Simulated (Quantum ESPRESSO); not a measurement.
## BAs (F-43m): potentials for phonons

Wanted: the same phonon run on BAs (F-43m) at several levels.

Program: Quantum ESPRESSO 7.5. Level of theory: DFT LDA, scalar-relativistic, plane waves, GBRV ultrasoft pseudopotentials. Results are calculated unless marked as measured.

**Measured values to reproduce.**

“Thermal expansion coefficients of high thermal conducting BAs and BP materials” (2019, arxiv:1906.04101) reports for BAs, zinc blende, by single-crystal XRD (Mo K-alpha) (CVT-grown single crystal, 100 K): lattice constant a (cubic a at 100 K) 4.7741 ± 0.0015 Å.

“Basic Physical Properties of Cubic Boron Arsenide” (2019, arxiv:1911.11281) reports for BAs, zinc blende, by UV-visible absorption (single crystal grown by chemical vapor transport, 300 K): band gap (indirect optical gap from absorption edge) 1.82 eV [room-temperature optical absorption edge, not a zero-temperature fundamental gap].

**1. Set-up**

Symmetry: F-43m, No. 216, cubic system. Conventional cell: a = 4.777 Å, b = 4.777 Å, c = 4.777 Å, α = 90.00°, β = 90.00°, γ = 90.00°. B has 4 As at 2.07 Å nearest. As has 4 B at 2.07 Å nearest. Farther neighbours are not listed.

**2. A probe with smearing**

A cheap run with smearing and empty bands tells whether the crystal has a gap, which decides between fixed occupations and smearing later on.

The input, probe.in:

```
&CONTROL
  calculation = 'scf'
  prefix      = 'x'
  outdir      = './tmp'
  pseudo_dir  = './pseudo'
  tprnfor     = .true.
  tstress     = .true.
  verbosity   = 'high'
/
&SYSTEM
  ibrav       = 0
  nat         = 2
  ntyp        = 2
  ecutwfc     = 40.0
  ecutrho     = 240.0
  occupations = 'smearing'
  smearing    = 'gaussian'
  degauss     = 0.01
/
&ELECTRONS
  conv_thr         = 1.0d-07
  mixing_beta      = 0.7
  electron_maxstep = 100
/
ATOMIC_SPECIES
 B      10.8100  B.upf
 As     74.9216  As.upf
CELL_PARAMETERS angstrom
     0.000000000    2.388500000    2.388500000
     2.388500000    0.000000000    2.388500000
     2.388500000    2.388500000    0.000000000
ATOMIC_POSITIONS crystal
 B      0.000000000   0.000000000   0.000000000
 As     0.250000000   0.250000000   0.250000000
K_POINTS automatic
 6 6 6 0 0 0
```

Run with:

```bash
$ OMP_NUM_THREADS=1 mpirun -n 4 pw.x -nk 4 -in probe.in > probe.out
```

The log of the run:

```text
[banners, grids, parts of the stress and lines that vanish by symmetry left out]
Program PWSCF v.7.5
     Message from routine setup:
     using ibrav=0 with symmetry is DISCOURAGED, use correct ibrav instead
[...]
kinetic-energy cutoff     =      40.0000  Ry
     charge density cutoff     =     240.0000  Ry
     scf convergence threshold =      1.0E-07
[...]
Exchange-correlation= SLA  PZ   NOGX NOGC
                           (   1   1   0   0   0   0   0)
[...]
24 Sym. Ops. (no inversion) found
[...]
(     0          1          0      )
                  (     0          0          1      )
[...]
( -0.0000000  1.0000000  0.0000000 )
                  ( -0.0000000  0.0000000  1.0000000 )
[...]
(     1          0         -1      )
                  (     0          0         -1      )
[...]
(  0.0000000  1.0000000 -0.0000000 )
[...]
(     1         -1          0      )
                  (     0         -1          0      )
[...]
(  0.0000000 -0.0000000  1.0000000 )
                  (  0.0000000 -1.0000000  0.0000000 )
[...]
number of k points=    16  Gaussian smearing, width (Ry)=  0.0100
[...]
End of self-consistent calculation
[...]
the Fermi energy is     8.9632 ev
!    total energy              =     -46.19060100 Ry
[...]
convergence has been achieved in   6 iterations
[...]
atom    1 type  1   force =     0.00000000    0.00000000    0.00000000
     atom    2 type  2   force =     0.00000000    0.00000000   -0.00000000
[...]
Total force =     0.000000     Total SCF correction =     0.000000
[...]
total   stress  (Ry/bohr**3)                   (kbar)     P=      -25.50
[...]
XML data file, charge density, pseudopotentials, collected wavefunctions

   JOB DONE.
```

The job ended after 1.2 s (4 MPI ranks of Arm Neoverse V2, shared host; 4.5 s of CPU time).

Read from the output:

* volume per atom: 13.63 Å³
* pressure: -2.55 GPa
* gap on the k-mesh: 1.222 eV

A gap of 1.2 eV opens on this mesh, so the crystal is taken as an insulator; the start stands at -2.5 GPa.

**3. Relaxation**

The relaxation runs at a cutoff a fifth above that of the response, since stress converges more slowly with the basis than frequencies do. Forces and stress are brought to rest with tight thresholds.

The input, relax.in:

```
&CONTROL
  calculation   = 'vc-relax'
  prefix        = 'x'
  outdir        = './tmp'
  pseudo_dir    = './pseudo'
  tprnfor       = .true.
  tstress       = .true.
  forc_conv_thr = 2.0d-05
  etot_conv_thr = 1.0d-07
  nstep         = 40
/
&SYSTEM
  ibrav       = 0
  nat         = 2
  ntyp        = 2
  ecutwfc     = 48
  ecutrho     = 288.0
  occupations = 'fixed'
  nbnd        = 6
/
&ELECTRONS
  conv_thr         = 1.0d-11
  mixing_beta      = 0.7
  electron_maxstep = 100
/
&IONS
/
&CELL
  press_conv_thr = 0.2
/
ATOMIC_SPECIES
 B      10.8100  B.upf
 As     74.9216  As.upf
CELL_PARAMETERS angstrom
     0.000000000    2.388500000    2.388500000
     2.388500000    0.000000000    2.388500000
     2.388500000    2.388500000    0.000000000
ATOMIC_POSITIONS crystal
 B      0.000000000   0.000000000   0.000000000
 As     0.250000000   0.250000000   0.250000000
K_POINTS automatic
 8 8 8 0 0 0
```

Run with:

```bash
$ OMP_NUM_THREADS=1 mpirun -n 4 pw.x -nk 4 -in relax.in > relax.out
```

The log of the run:

```text
[banners, grids, parts of the stress and lines that vanish by symmetry left out]
[banner, memory and clock lines left out]
Program PWSCF v.7.5

[...]
kinetic-energy cutoff     =      48.0000  Ry
     charge density cutoff     =     288.0000  Ry
     scf convergence threshold =      1.0E-11
[...]
energy convergence thresh.=      1.0E-07
     force convergence thresh. =      2.0E-05
     press convergence thresh. =      2.0E-01
     Exchange-correlation= SLA  PZ   NOGX NOGC
                           (   1   1   0   0   0   0   0)
[...]
24 Sym. Ops. (no inversion) found
[...]
number of k points=    29
[...]
End of self-consistent calculation
[...]
highest occupied, lowest unoccupied level (ev):     8.3682    9.5031
!    total energy              =     -46.19199929 Ry
[...]
convergence has been achieved in  12 iterations
[...]
atom    1 type  1   force =     0.00000000    0.00000000    0.00000000
     atom    2 type  2   force =     0.00000000    0.00000000   -0.00000000
     Total force =     0.000000     Total SCF correction =     0.000000
[...]
total   stress  (Ry/bohr**3)                   (kbar)     P=      -26.24
[...]
number of bfgs steps    =   0
[...]
CELL_PARAMETERS (angstrom)
[...]
ATOMIC_POSITIONS (crystal)
B                0.0000000000        0.0000000000        0.0000000000
As               0.2500000000        0.2500000000        0.2500000000
[...]
New effective cutoffs (rho, wfc):  289.37   48.42
[...]
End of self-consistent calculation
[...]
highest occupied, lowest unoccupied level (ev):     8.5496    9.6732
!    total energy              =     -46.19227911 Ry
[...]
convergence has been achieved in   8 iterations
[...]
atom    1 type  1   force =     0.00000000    0.00000000    0.00000000
     atom    2 type  2   force =    -0.00000000   -0.00000000   -0.00000000
     Total force =     0.000000     Total SCF correction =     0.000000
[...]
total   stress  (Ry/bohr**3)                   (kbar)     P=       -7.47
[...]
number of bfgs steps    =   1
[...]
CELL_PARAMETERS (angstrom)
[...]
ATOMIC_POSITIONS (crystal)
B                0.0000000000        0.0000000000        0.0000000000
As               0.2500000000        0.2500000000        0.2500000000
[...]
New effective cutoffs (rho, wfc):  290.39   48.59
[...]
End of self-consistent calculation
[...]
highest occupied, lowest unoccupied level (ev):     8.6216    9.7408
!    total energy              =     -46.19230275 Ry
[...]
convergence has been achieved in   9 iterations
[...]
atom    1 type  1   force =    -0.00000000   -0.00000000    0.00000000
     atom    2 type  2   force =     0.00000000    0.00000000    0.00000000
     Total force =     0.000000     Total SCF correction =     0.000000
[...]
total   stress  (Ry/bohr**3)                   (kbar)     P=        0.22
[...]
number of bfgs steps    =   2
[...]
CELL_PARAMETERS (angstrom)
[...]
ATOMIC_POSITIONS (crystal)
B                0.0000000000        0.0000000000       -0.0000000000
As               0.2500000000        0.2500000000        0.2500000000
[...]
New effective cutoffs (rho, wfc):  290.36   48.59
[...]
End of self-consistent calculation
[...]
highest occupied, lowest unoccupied level (ev):     8.6196    9.7388
!    total energy              =     -46.19230277 Ry
[...]
convergence has been achieved in   6 iterations
[...]
atom    1 type  1   force =    -0.00000000    0.00000000    0.00000000
     atom    2 type  2   force =     0.00000000   -0.00000000   -0.00000000
     Total force =     0.000000     Total SCF correction =     0.000000
[...]
total   stress  (Ry/bohr**3)                   (kbar)     P=       -0.00
[...]
bfgs converged in   4 scf cycles and   3 bfgs steps
[...]
End of BFGS Geometry Optimization
     Final enthalpy           =     -46.1923027678 Ry
     File ./tmp/x.bfgs deleted, as requested
[...]
CELL_PARAMETERS (angstrom)
[...]
ATOMIC_POSITIONS (crystal)
B                0.0000000000        0.0000000000       -0.0000000000
As               0.2500000000        0.2500000000        0.2500000000
[...]
Final scf calculation at the relaxed structure.
[...]
kinetic-energy cutoff     =      48.0000  Ry
     charge density cutoff     =     288.0000  Ry
     scf convergence threshold =      1.0E-13
[...]
press convergence thresh. =      2.0E-01
     Exchange-correlation= SLA  PZ   NOGX NOGC
                           (   1   1   0   0   0   0   0)
[...]
24 Sym. Ops. (no inversion) found
[...]
number of k points=    29
[...]
End of self-consistent calculation
[...]
highest occupied, lowest unoccupied level (ev):     8.6197    9.7389
!    total energy              =     -46.19228669 Ry
[...]
convergence has been achieved in  15 iterations
[...]
atom    1 type  1   force =    -0.00000000    0.00000000   -0.00000000
     atom    2 type  2   force =     0.00000000    0.00000000    0.00000000
     Total force =     0.000000     Total SCF correction =     0.000000
[...]
total   stress  (Ry/bohr**3)                   (kbar)     P=        0.08
[...]
XML data file, charge density, pseudopotentials, collected wavefunctions
```

Elapsed: 7 s, on 4 MPI ranks.

The steps of the relaxation:

| step | energy less that of the first step (eV) | largest force (eV/Å) | pressure (GPa) | volume (Å³) |
| --- | --- | --- | --- | --- |
| 1 | 0.0000 | 0.0000 | -2.62 | 27.25 |
| 2 | -0.0038 | 0.0000 | -0.75 | 26.89 |
| 3 | -0.0041 | 0.0000 | 0.02 | 26.75 |
| 4 | -0.0041 | 0.0000 | 0.00 | 26.75 |
| 5 | -0.0039 | 0.0000 | 0.01 | 26.75 |

| conventional cell, symmetrised | before | after | change |
| --- | --- | --- | --- |
| a (Å) | 4.777 | 4.748 | -0.6 % |
| b (Å) | 4.777 | 4.748 | -0.6 % |
| c (Å) | 4.777 | 4.748 | -0.6 % |
| volume (Å³/atom) | 13.63 | 13.38 | -1.8 % |

The relaxed structure:

```xyz
2
Lattice="0.0000 2.3738 2.3738 2.3738 0.0000 2.3738 2.3738 2.3738 0.0000" Properties=species:S:1:pos:R:3 pbc="T T T"
B     0.0000    0.0000    0.0000
As    1.1869    1.1869    1.1869
```

The last row of the table of steps is pw.x's closing run on a basis chosen anew for the final cell, so its energy can jump.

Read from the output:

- volume per atom: 13.38 Å³
- pressure: 0.008 GPa
- gap on the k-mesh: 1.119 eV

The volume changes by -1.8 % from the cell with which this run began.

**4. Self-consistent run for the response**

The response is built on this ground state, so it is converged far tighter than an energy would need. With a gap, occupations are fixed, which also allows the response to an electric field.

The input, scf.in:

```
&CONTROL
  calculation = 'scf'
  prefix      = 'x'
  outdir      = './tmp'
  pseudo_dir  = './pseudo'
  tprnfor     = .true.
  tstress     = .true.
/
&SYSTEM
  ibrav       = 0
  nat         = 2
  ntyp        = 2
  ecutwfc     = 40.0
  ecutrho     = 240.0
  occupations = 'fixed'
  nbnd        = 6
/
&ELECTRONS
  conv_thr         = 1.0d-12
  mixing_beta      = 0.7
  electron_maxstep = 100
/
ATOMIC_SPECIES
 B      10.8100  B.upf
 As     74.9216  As.upf
CELL_PARAMETERS angstrom
     0.000000000    2.373788357    2.373788357
     2.373788357    0.000000000    2.373788357
     2.373788357    2.373788357    0.000000000
ATOMIC_POSITIONS crystal
 B      0.000000000   0.000000000   0.000000000
 As     0.250000000   0.250000000   0.250000000
K_POINTS automatic
 8 8 8 0 0 0
```

Run with:

```bash
$ OMP_NUM_THREADS=1 mpirun -n 4 pw.x -nk 4 -in scf.in > scf.out
```

The log of the run:

```text
[banners, grids, parts of the stress and lines that vanish by symmetry left out]
[banner, memory and clock lines left out]
Program PWSCF v.7.5

[...]
kinetic-energy cutoff     =      40.0000  Ry
     charge density cutoff     =     240.0000  Ry
     scf convergence threshold =      1.0E-12
[...]
Exchange-correlation= SLA  PZ   NOGX NOGC
                           (   1   1   0   0   0   0   0)
[...]
24 Sym. Ops. (no inversion) found
[...]
number of k points=    29
[...]
End of self-consistent calculation
[...]
highest occupied, lowest unoccupied level (ev):     8.6203    9.7394
!    total energy              =     -46.19212256 Ry
[...]
convergence has been achieved in  13 iterations
[...]
atom    1 type  1   force =     0.00000000    0.00000000    0.00000000
     atom    2 type  2   force =    -0.00000000   -0.00000000   -0.00000000
     Total force =     0.000000     Total SCF correction =     0.000000
[...]
total   stress  (Ry/bohr**3)                   (kbar)     P=        0.42
[...]
XML data file, charge density, pseudopotentials, collected wavefunctions
```

The job ended after 1.7 s (4 MPI ranks).

Numbers from this step:

* pressure: 0.042 GPa

The cell stands at 0.042 GPa, close enough for phonons.

[end of part 1 of 3]

[Host names and launcher messages were left out of these logs when they were recorded.]

[Logs are printed without paths, hosts, clocks, repeated set-up lines and the standing remarks that a program may print on its own settings, such as how far it seeks lower states.]

[Hosts, paths, dates, database ids (printed as entryN), source tags and the programs' standing remarks are cut or masked in the printed files.]
